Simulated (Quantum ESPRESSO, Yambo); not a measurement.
Related calculations, starting from TiS3 (P2_1/m).

The database entry behind the starting cell differs from later determinations by our own check (axes up to 0.6 % short), so it need not match the best structure at ambient conditions.

Symmetry: P2_1/m, No. 11, monoclinic system. Conventional cell: a = 4.948 Å, b = 3.379 Å, c = 8.748 Å, α = 90.00°, β = 97.62°, γ = 90.00°. Ti has 8 S at 2.44 to 2.63 Å nearest. Nearest to S lie 1 S at 2.04 Å and 2 Ti at 2.45 Å. Nearest to S lie 4 Ti at 2.44 to 2.63 Å. S has 1 S at 2.04 Å and 2 Ti at 2.46 Å nearest. Farther neighbours and most contacts between anions are not listed.

```cif
data_structure
_symmetry_space_group_name_H-M 'P 1'
_symmetry_Int_Tables_number 1
_cell_length_a 4.9476
_cell_length_b 3.3787
_cell_length_c 8.7479
_cell_angle_alpha 90.000
_cell_angle_beta 97.617
_cell_angle_gamma 90.000
_cell_volume 144.94
loop_
_atom_site_label
_atom_site_type_symbol
_atom_site_fract_x
_atom_site_fract_y
_atom_site_fract_z
_atom_site_occupancy
Ti1 Ti 0.28510 0.25000 0.15152 1
Ti2 Ti 0.71490 0.75000 0.84848 1
S3 S 0.46858 0.25000 0.68044 1
S4 S 0.53142 0.75000 0.31956 1
S5 S 0.76208 0.25000 0.05103 1
S6 S 0.23792 0.75000 0.94897 1
S7 S 0.88081 0.25000 0.67917 1
S8 S 0.11919 0.75000 0.32083 1
```

Geometry: measured (diffraction); atoms relaxed with LDA. The runs that relaxed it are not among those shown.

G0W0 on LDA (4×4×2 mesh, Godby-Needs plasmon pole) with the bands raised and the other setting held. Program: Yambo 5.3.0.

| run | 1000 / bands | G0W0 gap (eV) |
| --- | --- | --- |
| 311 bands, screening to 74.8 eV | 3.215 | 0.990 |
| 231 bands, screening to 74.8 eV | 4.329 | 1.000 |
| 160 bands, screening to 74.8 eV | 6.25 | 1.007 |
| 65 bands, screening to 74.8 eV | 15.38 | 0.887 |
| 46 bands, screening to 74.8 eV | 21.74 | 0.960 |

**Question.** Fit the values against 1000 / bands by a straight line and predict the withheld run, 101 bands, screening to 74.8 eV (1000 / bands = 9.901). How good is the prediction?

Least squares: the means are x = 10.18 and y = 0.969 eV; Σ(x − x̄)(y − ȳ) = -0.998 and Σ(x − x̄)² = 258.9, so the slope is -0.003855.

G0W0: 1.008 −0.00386 x eV, with an r.m.s. residual of 0.034 eV. It predicts 0.970 eV; the run gave 1.003 eV, a miss of +0.033 eV, 28 % of the range of the series. The form is too simple for this series: the cheapest rung is not yet where the law holds.

An intercept here is a limit in this one setting alone. Bands and cutoff are coupled, so one setting never gives the basis limit.

Limits: not at the basis limit; coarse k mesh.

Wall times in the study that this comes from, which may hold more runs than are used here (LDA, TiS3, 8 atoms, cutoff 76 Ry), on shared hosts:

| program | run | k-mesh | bands | screening cutoff | frequencies | hardware | wall time |
| --- | --- | --- | --- | --- | --- | --- | --- |
| Quantum ESPRESSO's pw.x | SCF | 4×6×4 | – | – | – | 4 MPI ranks of Arm Neoverse V2 | 2.6 min |
| Quantum ESPRESSO's pw.x | states at fixed density | 4×4×2 | 311 | – | – | 4 MPI ranks of Arm Neoverse V2 | 3.8 min |

Each time is that of one step. Some steps read the files of earlier runs, which need not all be listed here.

[Paths, hosts, dates, memory and timing lines, banners, echoed tables and standing remarks are left out of the program output.]

[Logs are printed without paths, hosts, clocks, repeated set-up lines and the standing remarks that a program may print on its own settings, such as how far it seeks lower states.]

[Runs of the session that timed out or met a known fault of the program may be left out.]

[Hosts, paths, dates, database ids (printed as entryN), source tags and the programs' standing remarks are cut or masked in the printed files.]

[This study's Quantum ESPRESSO runs used version 7.5.]
